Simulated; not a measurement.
# Na2CdCl4 (Pbam), small polaron or free electron, part 2 of 2

Question: is an added electron in Na2CdCl4 (Pbam) a free carrier or a small polaron? The trial puts it on one Na atom. The model is a cell of 140 host atoms; several levels of theory are compared, with their cost.

Plane-wave PAW DFT, PBE0 form with 0.33 exact exchange; relaxation of all atoms of a supercell at fixed charge in a uniform background.

So far. Step 2 (Relaxation with the electron, PBE0 (α = 0.33)): The sizes of the moments in the atoms' spheres add to about 0.4 μB, shared by more than 30 atoms in effect: the carrier has spread out.

In doubt: a hybrid run on one k-point (step 4), which bears on gaps, levels and energies.

## Step 3: The states that it is compared with

Its energy has a meaning only beside the cell without the carrier and the carrier left in the undistorted cell, under the same functional.

Times on 1 × NVIDIA GB200 with 32 threads of Arm Neoverse V2, shared host:

```tsv
charge	start	kind	largest moment on one atom (μB)	time
0	ideal sites	relaxation	-	40 s
−1	the relaxed neutral cell	single point	0.01	37 s
```

## Step 4: States in the gap, PBE0 (α = 0.33)

A single point on the relaxed atoms asks for the levels and how far each is spread.

The input, qm1_M1_trap.hyb/input.yaml:

```yaml
crystal:
  checkpoint: "../qm1_M1_trap.hrelax.run"
  host: checkpoint
total_charge: -1
basis:
  ecutwfc: 420
  xc_grid: 2
hamiltonian:
  xc: { preset: pbe0, exx: 0.33 }
kpoints:
  mp_grid: { grid: [1, 1, 1] }
magnetization:
  spin_polarized: true
  initial_magnetization: 1
  spin_locking: { lock_magnetization: hard }
scf:
  occupations: { method: fixed }
  max_iter: 100
output:
  forces: true
  charged_corrections:
    epsilon: [2.92, 3.06, 3.11]
    static_epsilon: [7.21, 10.01, 7.47]
    defect_position: [0.797749, 0.38577, 0.5]
  eigenvalues: true
  eigenstates: { localisation: true }
  efg: {}
checkpoint:
  read: "../qm1_M1_trap.hrelax.run"
  write: "../qm1_M1_trap.hyb.run"
  compress: false
  write_wavefunctions: true
  write_every: 100000
```

Command:

```bash
$ dft run input.yaml --threads 32 --pin off --max-ram 131891MiB --backend cuda --events-out ev --progress --plain --runs-dir out
```

Numbers of over 12 decimals in the logs are rounded to 6 here.

The log of the run:

```text
[...]
crystal.checkpoint: the structure is that of <dir>, a `relax` run, at its step 4: its result, under {"exchange":"pbe","correlation":"pbe","exx":{"coeff":0.33,"omega":null}} at a charge of -1 e; 140 atoms read, 1 with a starting moment; [...]
Cd: output.efg is read without spin–orbit coupling, which moves field gradients at and beside such atoms by some per cent and up to a factor of two; PAW files take it under magnetization.noncollinear and magnetization.spin_orbit
[...]
GPU FFT provider: cuFFT
GPU libraries: cuBLAS 13.8.1, cuFFT 12.4.0, cuSOLVER 12.3.2
[...]
Crystal: 140 atoms, lattice volume = 3245.846 Å³
Basis set: ecut = 420 eV, 63369 PW (Γ), exchange–correlation on 192×192×270 points (8 copies of the dense FFT grid, shifted against one another)
Bands: 801, of which v1, the nominal top of the filled ones, is band 661 counted from 1 (660 counted from 0)
Symmetry: 1 space group operations
[...]
k-points: 1
[...]
Stability of the state it starts from, as read at its close in the collinear treatment: not read, because the functional holds exact exchange (a hybrid, or Hartree-Fock), whose exchange loop this test does not read (fock_operator); its run was given moments
[...]
GPU buffer pool allocated for 1244160 grid points (all kernels)
[...]
Frozen-core exchange: fock
[...]
SCF iter   2: F=-311311.894168 eV  HF=-311311.894168 eV  |Δ(HF+E_count)|=  5.82e-11  Δρ=1.93e-8 (↑1.90e-8 ↓1.93e-8)  dr2=4.72e-11  dr2_m=3.41e-14  M=1.000 μB ∫|m|=1.121 μB sched 1.00e-12)  Hψ=3957  reapply=2
SCF 1 converged in 2 iterations: F = -311311.894168 eV  dr2 = 4.72e-11
[...]
hybrid outer 1: dexx = +2.641e-11 eV, tail = 1.12e-10 eV
[...]
SCF 2 converged in 2 iterations: F = -311311.894168 eV  dr2 = 8.77e-12
[...]
the search or the solves at the SCF's close seem to have found levels that the self-consistency loop had missed (the run counts 2). By its estimate they hold under 1e-12 electrons; where the run keeps them, the occupations were computed again with them
[...]
Magnetization: 1.0000 μB (661.0000 up, 660.0000 down)
Absolute magnetization: 1.1333 μB (∫|ρ↑−ρ↓|, with the PAW one-centre terms)
[...]
Per-site moments (μB) at R_I (Å): [(0.00122147, 1.156652), (0.00122115, 1.155934), (0.00122552, 1.156166), [... 6 left out ...]
Free energy (F): -311311.894168 eV
[...]
Internal energy: -311311.894168 eV  (E = F + TS)
E sigma→0 (E₀):  -311311.894168 eV
Fermi energy:    6.791502 (↑ 6.791502, ↓ 0.971517) eV
[...]
--- Forces (eV/Å), atoms counted from 1 ---
  atom   1  Na    -0.00261911     0.00208535    -0.00029675
  atom   2  Na     0.00135050    -0.00209852    -0.00165756
  [... 4 atoms left out ...]
  [... 134 more lines of this table ...]
  max |Σ_I F_I| component: 5.83e-5 eV/Å
--- PAW observables at the nuclei: V_zz in 10²¹ V/m², potentials from the cell's mean, atoms counted from 1 ---
  [...]
F Makov-Payne    = n/a  (the rows are of the electrons' constant alone; dft place-levels tells what screens the charge)
[...]
--- Band table (eV) ---
[...]
```

It took 36 s on 1 × NVIDIA GB200 with 32 threads of Arm Neoverse V2, shared host; peak memory 5.5 GiB.

States next to the filling edge at the first k-point, on the run's own zero (eigenstates.tsv). The participation number counts the atoms that a state is spread over, of 140; bands count from 0.

```tsv
spin	band	energy (eV)	occupation	participation	largest share on	share
down	654	0.884	1.00	45.8	Cl135	0.04
down	655	0.884	1.00	44.6	Cl24	0.05
down	656	0.891	1.00	58.0	Cl100	0.02
down	657	0.931	1.00	61.0	Cl46	0.03
down	658	0.932	1.00	60.8	Cl131	0.03
down	659	0.972	1.00	94.2	Cl18	0.01
down	660	7.567	0.00	103.7	Cd96	0.02
down	661	8.450	0.00	71.0	Cd123	0.04
down	662	8.451	0.00	71.0	Cd11	0.03
down	663	8.672	0.00	47.8	Cd66	0.05
down	664	8.672	0.00	48.0	Cd12	0.05
up	655	0.882	1.00	44.7	Cl24	0.05
up	656	0.893	1.00	57.9	Cl100	0.02
up	657	0.930	1.00	60.9	Cl46	0.03
up	658	0.931	1.00	60.7	Cl131	0.03
up	659	0.968	1.00	94.2	Cl18	0.01
up	660	6.792	1.00	103.0	Cd96	0.02
up	661	8.281	0.00	71.6	Cd123	0.03
up	662	8.282	0.00	71.6	Cd11	0.03
up	663	8.629	0.00	36.2	Cd123	0.05
up	664	8.631	0.00	36.2	Cd66	0.06
up	665	8.638	0.00	47.0	Cd65	0.05
```

Under PBE0 form with 0.33 exact exchange at the zone centre alone, the highest filled state is spin up, spread over 103 of 140 atoms, and the lowest empty one, 0.78 eV above it, is spin down, spread over 104 of 140 atoms.

No level is given here: the program refused to align this charged cell with the host.

## Step 5: Relaxing again with PBEsol

The relaxed structure is now handed to a plain semilocal functional and relaxed again, to see what is left without exact exchange or U. The start is the structure of PBE0 (α = 0.33), where the carrier had already spread, so this step is a weak test of trapping.

The input, qm1_M1_trap.semirelax/input.yaml:

```yaml
crystal:
  checkpoint: "../qm1_M1_trap.hrelax.run"
  host: checkpoint
total_charge: -1
basis:
  ecutwfc: 420
  xc_grid: 2
hamiltonian:
  xc: pbesol
kpoints:
  mp_grid: { grid: [1, 1, 1] }
magnetization:
  spin_polarized: true
  initial_magnetization: 1
  spin_locking: { lock_magnetization: hard }
scf:
  occupations: { method: fermi_dirac, width: 0.01 }
  max_iter: 100
output:
  forces: true
  charged_corrections:
    epsilon: [2.92, 3.06, 3.11]
    static_epsilon: [7.21, 10.01, 7.47]
    defect_position: [0.797749, 0.38577, 0.5]
relax:
  f_tol: 0.02
  max_steps: 60
  escape_saddle: false
checkpoint:
  read: "../qm1_M1_trap.hrelax.run"
  write: "../qm1_M1_trap.semirelax.run"
  compress: false
  write_wavefunctions: true
  write_every: 100000
```

Wall time 7.2 s (1 × NVIDIA GB200 with 32 threads); peak memory 4.7 GiB; 27 s of CPU time.

The relaxation took 3 steps and gained 0.02 eV.

From the single point at the end of this step. The sizes of the moments in the atoms' spheres add to about 0.4 μB, shared by more than 30 atoms in effect: the carrier has spread out.

No level is given here: the program refused to align this charged cell with the host.

## Step 6: Atoms held, PBE0 (α = 0.5)

With the atoms held, the share of exact exchange is changed, to see how the carrier and its level follow it. The carrier had already spread in this structure, so this step can't test trapping.

The input, qm1_M1_trap.hyb2/input.yaml:

```yaml
crystal:
  checkpoint: "../qm1_M1_trap.hrelax.run"
  host: checkpoint
total_charge: -1
basis:
  ecutwfc: 420
  xc_grid: 2
hamiltonian:
  xc: { preset: pbe0, exx: 0.5 }
kpoints:
  mp_grid: { grid: [1, 1, 1] }
magnetization:
  spin_polarized: true
  initial_magnetization: 1
  spin_locking: { lock_magnetization: hard }
scf:
  occupations: { method: fixed }
  max_iter: 100
output:
  forces: true
  charged_corrections:
    epsilon: [2.92, 3.06, 3.11]
    static_epsilon: [7.21, 10.01, 7.47]
    defect_position: [0.797749, 0.38577, 0.5]
  eigenvalues: true
  eigenstates: { localisation: true }
  efg: {}
checkpoint:
  read: "../qm1_M1_trap.hrelax.run"
  write: "../qm1_M1_trap.hyb2.run"
  compress: false
  write_wavefunctions: true
  write_every: 100000
```

Elapsed: 46 s, on 1 × NVIDIA GB200 with 32 threads; peak memory 5.5 GiB.

The sizes of the moments in the atoms' spheres add to about 0.3 μB, shared by more than 30 atoms in effect: the carrier has spread out.

No level is given here: it was not placed, or its alignment, its sampling or the host's magnetic order did not stand the tests.

## Step 7: All levels of theory side by side

```tsv
level of theory	atoms	atoms that share the moment	localised	time for the trial state
PBE0 (α = 0.33)	relaxed	more than 30	no	2.2 min
PBEsol	relaxed	more than 30	no	15 s
PBE0 (α = 0.5)	held	more than 30	no	46 s
```

## Step 8: Summary of results

```yaml
carrier_localised_pbe0: no
carrier_localised_pbesol: no
```

In words: With PBE0 (α = 0.33) the electron did not stay localised from this start: it is shared by more than 30 of the 140 atoms in effect. It spreads at every relaxed level of theory in the table. Semilocal functionals favour spread carriers, so their answer alone decides nothing. A Na ion seldom takes an electron in such a compound, so a start there is a weak test. A relaxation step took 24 s with PBE0 (α = 0.33) and 2.4 s with PBEsol. The point with the carrier in the undistorted cell ran without the search for lower states. One trial site was relaxed, so another site or form can lie lower. Limits: sampling at the zone centre alone can move energies of charged and open-shell states by tenths of an eV or more in cells of this size; spin–orbit coupling, which can matter with heavy atoms, is left out.

[Logs are printed without paths, hosts, clocks, repeated set-up lines and the standing remarks that a program may print on its own settings, such as how far it seeks lower states.]

[Hosts, paths, dates, database ids (printed as entryN), source tags and the programs' standing remarks are cut or masked in the printed files.]

[For some hosts the program warned that the k-mesh of the response run may be too coarse for force constants and the static dielectric constant; such warnings are not shown here.]
